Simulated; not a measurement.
# SnS (Pnma): the dielectric response by several routes, part 2 of 2

Wanted: ε∞ of SnS (Pnma) from perturbation theory, a sum over states and the RPA step of G0W0, with cost.

Linear response on PBE, plane waves, PAW. Known limits of the many-body steps: not at the basis limit; no spin-orbit coupling; coarse k mesh.

So far. Step 2 (Response to a homogeneous field): One over ε∞ averages 0.07, well under the quarter of exact exchange in PBE0, which by this rule of thumb may open the gap too far. Step 3 (Independent-particle spectrum): The sum gives ε∞ = 15.54, 17.51 and 15.44 without local fields.

## 3. Independent-particle spectrum (continued)

Level of this step: independent-particle optics on PBE, plane waves, PAW.

Independent particles, no local fields, Gaussian width 0.2 eV. Table of loss function by photon energy; read off at these points:

```csv
photon energy (eV),xx,yy,zz
0.50,0,7.5e-6,0
1.00,2.6e-4,0.00377,5.3e-4
1.50,0.00527,0.00821,0.0128
2.00,0.0246,0.0177,0.0231
2.50,0.0485,0.0311,0.0331
3.00,0.0542,0.0580,0.0396
3.50,0.0446,0.0657,0.0451
4.00,0.0553,0.0634,0.0536
4.50,0.0699,0.0731,0.0685
5.00,0.0912,0.0861,0.0977
5.50,0.0982,0.0980,0.115
6.00,0.0976,0.110,0.114
6.50,0.133,0.110,0.146
7.00,0.174,0.140,0.170
7.50,0.198,0.190,0.238
8.00,0.217,0.213,0.278
8.50,0.242,0.260,0.279
9.00,0.271,0.254,0.278
9.50,0.258,0.263,0.315
10.00,0.248,0.302,0.317
10.50,0.288,0.312,0.300
11.00,0.350,0.371,0.307
11.50,0.369,0.437,0.350
12.00,0.399,0.533,0.461
12.50,0.538,0.615,0.560
13.00,0.754,0.711,0.676
13.50,0.948,0.898,0.817
14.00,1.08,1.10,1.02
14.50,1.42,1.37,1.23
15.00,1.70,1.79,1.72
15.50,2.46,2.35,2.27
16.00,2.92,2.99,2.89
16.50,3.32,3.69,3.18
17.00,3.70,3.63,3.59
17.10,3.71,3.60,3.63
17.20,3.65,3.54,3.65
17.50,3.24,3.21,3.61
18.00,2.65,2.60,2.88
18.50,1.97,1.88,1.82
19.00,1.44,1.38,1.33
19.50,0.908,0.846,0.834
20.00,0.578,0.624,0.592
20.50,0.4,0.409,0.429
21.00,0.299,0.269,0.323
21.50,0.214,0.188,0.217
22.00,0.158,0.147,0.158
22.50,0.239,0.244,0.228
23.00,0.388,0.378,0.365
23.50,0.473,0.453,0.462
24.00,0.462,0.442,0.455
24.50,0.677,0.641,0.640
24.60,0.691,0.650,0.651
25.00,0.564,0.509,0.570
```

Independent particles, no local fields, Gaussian width 0.2 eV. Table of ε₁ by photon energy:

```csv
photon energy (eV),xx,yy,zz
0,15.5,17.5,15.4
1,18.3,21.4,18.7
2,20.3,26.4,19.6
3,8.49,2.69,11.3
4,-0.0374,0.744,-2.65
5,-3.08,-3.19,-3.74
6,-4.85,-3.74,-4.08
7,-2.51,-3.56,-2.87
8,-2.08,-2.30,-1.40
9,-1.60,-1.88,-1.50
10,-2.01,-1.64,-1.30
11,-1.43,-1.34,-1.63
12,-1.18,-0.936,-1.08
13,-0.659,-0.703,-0.740
14,-0.457,-0.449,-0.486
15,-0.271,-0.254,-0.269
16,-0.0524,-0.0873,-0.0789
17,0.0582,0.0747,0.0435
18,0.187,0.192,0.173
19,0.291,0.293,0.302
20,0.414,0.412,0.423
21,0.531,0.528,0.529
22,0.677,0.683,0.676
23,0.782,0.773,0.795
24,0.738,0.742,0.749
25,0.628,0.655,0.651
```

## 4. RPA screening from the G0W0 run

G0W0 replaces the xc potential by the self-energy, built once from these orbitals. Only a window of levels is corrected, while the sums run over the empty bands that the input names.

This step: G0W0 on PBE, plane waves, PAW.

Input file input.yaml:

```yaml
crystal:
  lattice:
    - [11.2, 0.0, 0.0]
    - [0.0, 3.987, 0.0]
    - [0.0, 0.0, 4.334]
  atoms:
    - { symbol: Sn, position: [0.1194, 0.25, 0.1198] }
    - { symbol: Sn, position: [0.3806, 0.75, 0.6198] }
    - { symbol: Sn, position: [0.6194, 0.25, 0.3802] }
    - { symbol: Sn, position: [0.8806, 0.75, 0.8802] }
    - { symbol: S, position: [0.8508, 0.25, 0.4793] }
    - { symbol: S, position: [0.6492, 0.75, 0.9793] }
    - { symbol: S, position: [0.3508, 0.25, 0.0207] }
    - { symbol: S, position: [0.1492, 0.75, 0.5207] }
kpoints:
  mp_grid: { grid: [2, 4, 4] }
hamiltonian:
  xc: pbe
scf:
  occupations: { method: fixed }
gw:
  n_empty_bands: 1061
  ecut_chi: 180.0
  qp_bands: [v2, c2]
  qp_kpoints: band_edges
  screening: { model: contour_deformation }
```

Launch:

```sh
$ dft run input.yaml --threads 2 --pin off --max-ram 92160MiB --backend cuda --events-out ev --progress --plain --runs-dir out --devices 1 --max-vram 13GiB  # rebuilt from the run's record
```

Numbers of over 12 decimals in the logs are rounded to 6 here.

What it wrote:

```text
GPUs: using 1 of 1 available (devices: 1).
[...]
GPU FFT provider: cuFFT
GPU libraries: cuBLAS 13.8.2, cuFFT 12.4.0, cuSOLVER 12.3.4
Crystal: 8 atoms, lattice volume = 193.532 Å³
Basis set: ecut = 420 eV, 3783 PW (Γ)
Bands: 48, of which v1, the nominal top of the filled ones, is band 40 counted from 1 (39 counted from 0)
Symmetry: 8 space group operations
[...]
k-points: 18 of 32
[...]
1    42      9.7823    -8.7101    -3.6967   -12.3099  0.7728     9.6855     9.6853  root
[...]
15    39      7.1934   -15.4274     0.9602   -13.9044  0.7469     6.6239     6.6307  root
    15    40      7.1934   -15.4274     0.9602   -13.9044  0.7469     6.6239     6.6307  root
    15    41      9.9287    -9.4222    -3.6990   -13.0351  0.7658     9.8427     9.8426  root
    15    42      9.9287    -9.4222    -3.6990   -13.0351  0.7658     9.8427     9.8426  root
[key lines of the parts left out:]
SCF converged after 6 iterations
Free energy (F): -27708.694846 eV
Fermi energy:    8.232163 eV
```

Wall time 55 s (1 × NVIDIA H100 80GB HBM3 (shared by 6 runs) with 2 threads of AMD EPYC 7R13 (Zen 3), shared host); peak memory 5.4 GiB.

This step gave:

* bands summed: 1101
* RPA ε∞ on this mesh (eigenvalues): 12.51, 13.14, 17.36
* plane waves in the screening matrix: 1065
* G0W0 gap on the mesh: 1.369 eV
* k of the valence top: -0.5, 0, -0.5
* k of the conduction bottom: 0, 0, 0
* starting gap on the mesh: 0.9894 eV
* least direct G0W0 gap on the computed points: 1.820 eV

The gap on the mesh goes from 0.99 eV to 1.37 eV, a correction of +0.38 eV. Between the two edge states, bare exchange in place of the xc potential would open the gap by 4.16 eV, and correlation takes back 3.78 eV.

Mean over the mesh in bins of 0.25 1/Å. The static inverse dielectric function, diagonal by length of q+G:

```csv
length of q+G (Å⁻¹),"static inverse dielectric function, diagonal"
0.32,0.109
0.53,0.160
0.79,0.234
1.01,0.304
1.26,0.38
1.51,0.458
1.75,0.527
2.00,0.590
2.25,0.650
2.50,0.706
2.76,0.752
3.00,0.790
3.25,0.823
3.50,0.853
3.75,0.878
4.01,0.900
4.26,0.918
4.50,0.932
4.75,0.943
5.00,0.953
5.25,0.961
5.50,0.967
5.75,0.973
6.00,0.978
6.25,0.982
6.50,0.985
6.75,0.988
```

## 5. The values together

Times are wall times on 1 × NVIDIA H100 80GB HBM3 (shared by 6 runs) with 2 threads of AMD EPYC 7R13 (Zen 3), shared host, good to a factor of about two.

```csv
method,mesh,"ε∞, low",middle,high,mean,time
perturbation theory (local fields and xc kernel),2×6×6 (response on 1008 points),14.25,14.62,16.60,15.16,1.7 min
sum over states (no local fields),2×6×6,15.44,15.54,17.51,16.16,87 s
"RPA with local fields, on the GW mesh",2×4×4,12.51,13.14,17.36,14.34,55 s
```

## 6. Summary of results

| Quantity | Value |
| --- | --- |
| perturbation theory (local fields and xc kernel) | 14.25, 14.62, 16.60 |
| sum over states (no local fields) | 15.44, 15.54, 17.51 |
| RPA with local fields, on the GW mesh | 12.51, 13.14, 17.36 |

**Reading.** Mean Born effective charge: Sn1 3.63, S5 -3.63 e. The most distinct maxima of the ε₂ (xx) lie at 2.1 and 3.8 eV, the highest at 2.1 eV. The most distinct maxima of the loss function (xx) lie at 17.1 and 24.6 eV, the highest at 17.1 eV. The sum without local fields gives 16.16 in the mean against 15.16 by perturbation theory; local fields lower ε∞ and the xc kernel gives part of it back, though the sum also carries the error of its own mesh. The RPA values on the 2×4×4 mesh average 0.95 times those of perturbation theory (means 14.34 and 15.16, which can hide unlike anisotropies). Without the xc kernel RPA should lie a little lower, as the mean does. PBE usually puts the gap too low, which tends to raise ε∞. Ions are clamped, so the lattice part of the static constant is not in these numbers.

[Paths, hosts, dates, memory and timing lines, banners, echoed tables and standing remarks are left out of the program output.]

[Logs are printed without paths, hosts, clocks, repeated set-up lines and the standing remarks that a program may print on its own settings, such as how far it seeks lower states.]

[Runs of the session that timed out or met a known fault of the program may be left out.]

[Cells called generated may have been cut or substituted from an entry of the Crystallography Open Database or the Materials Project.]

[Hosts, paths, dates, database ids (printed as entryN), source tags and the programs' standing remarks are cut or masked in the printed files.]
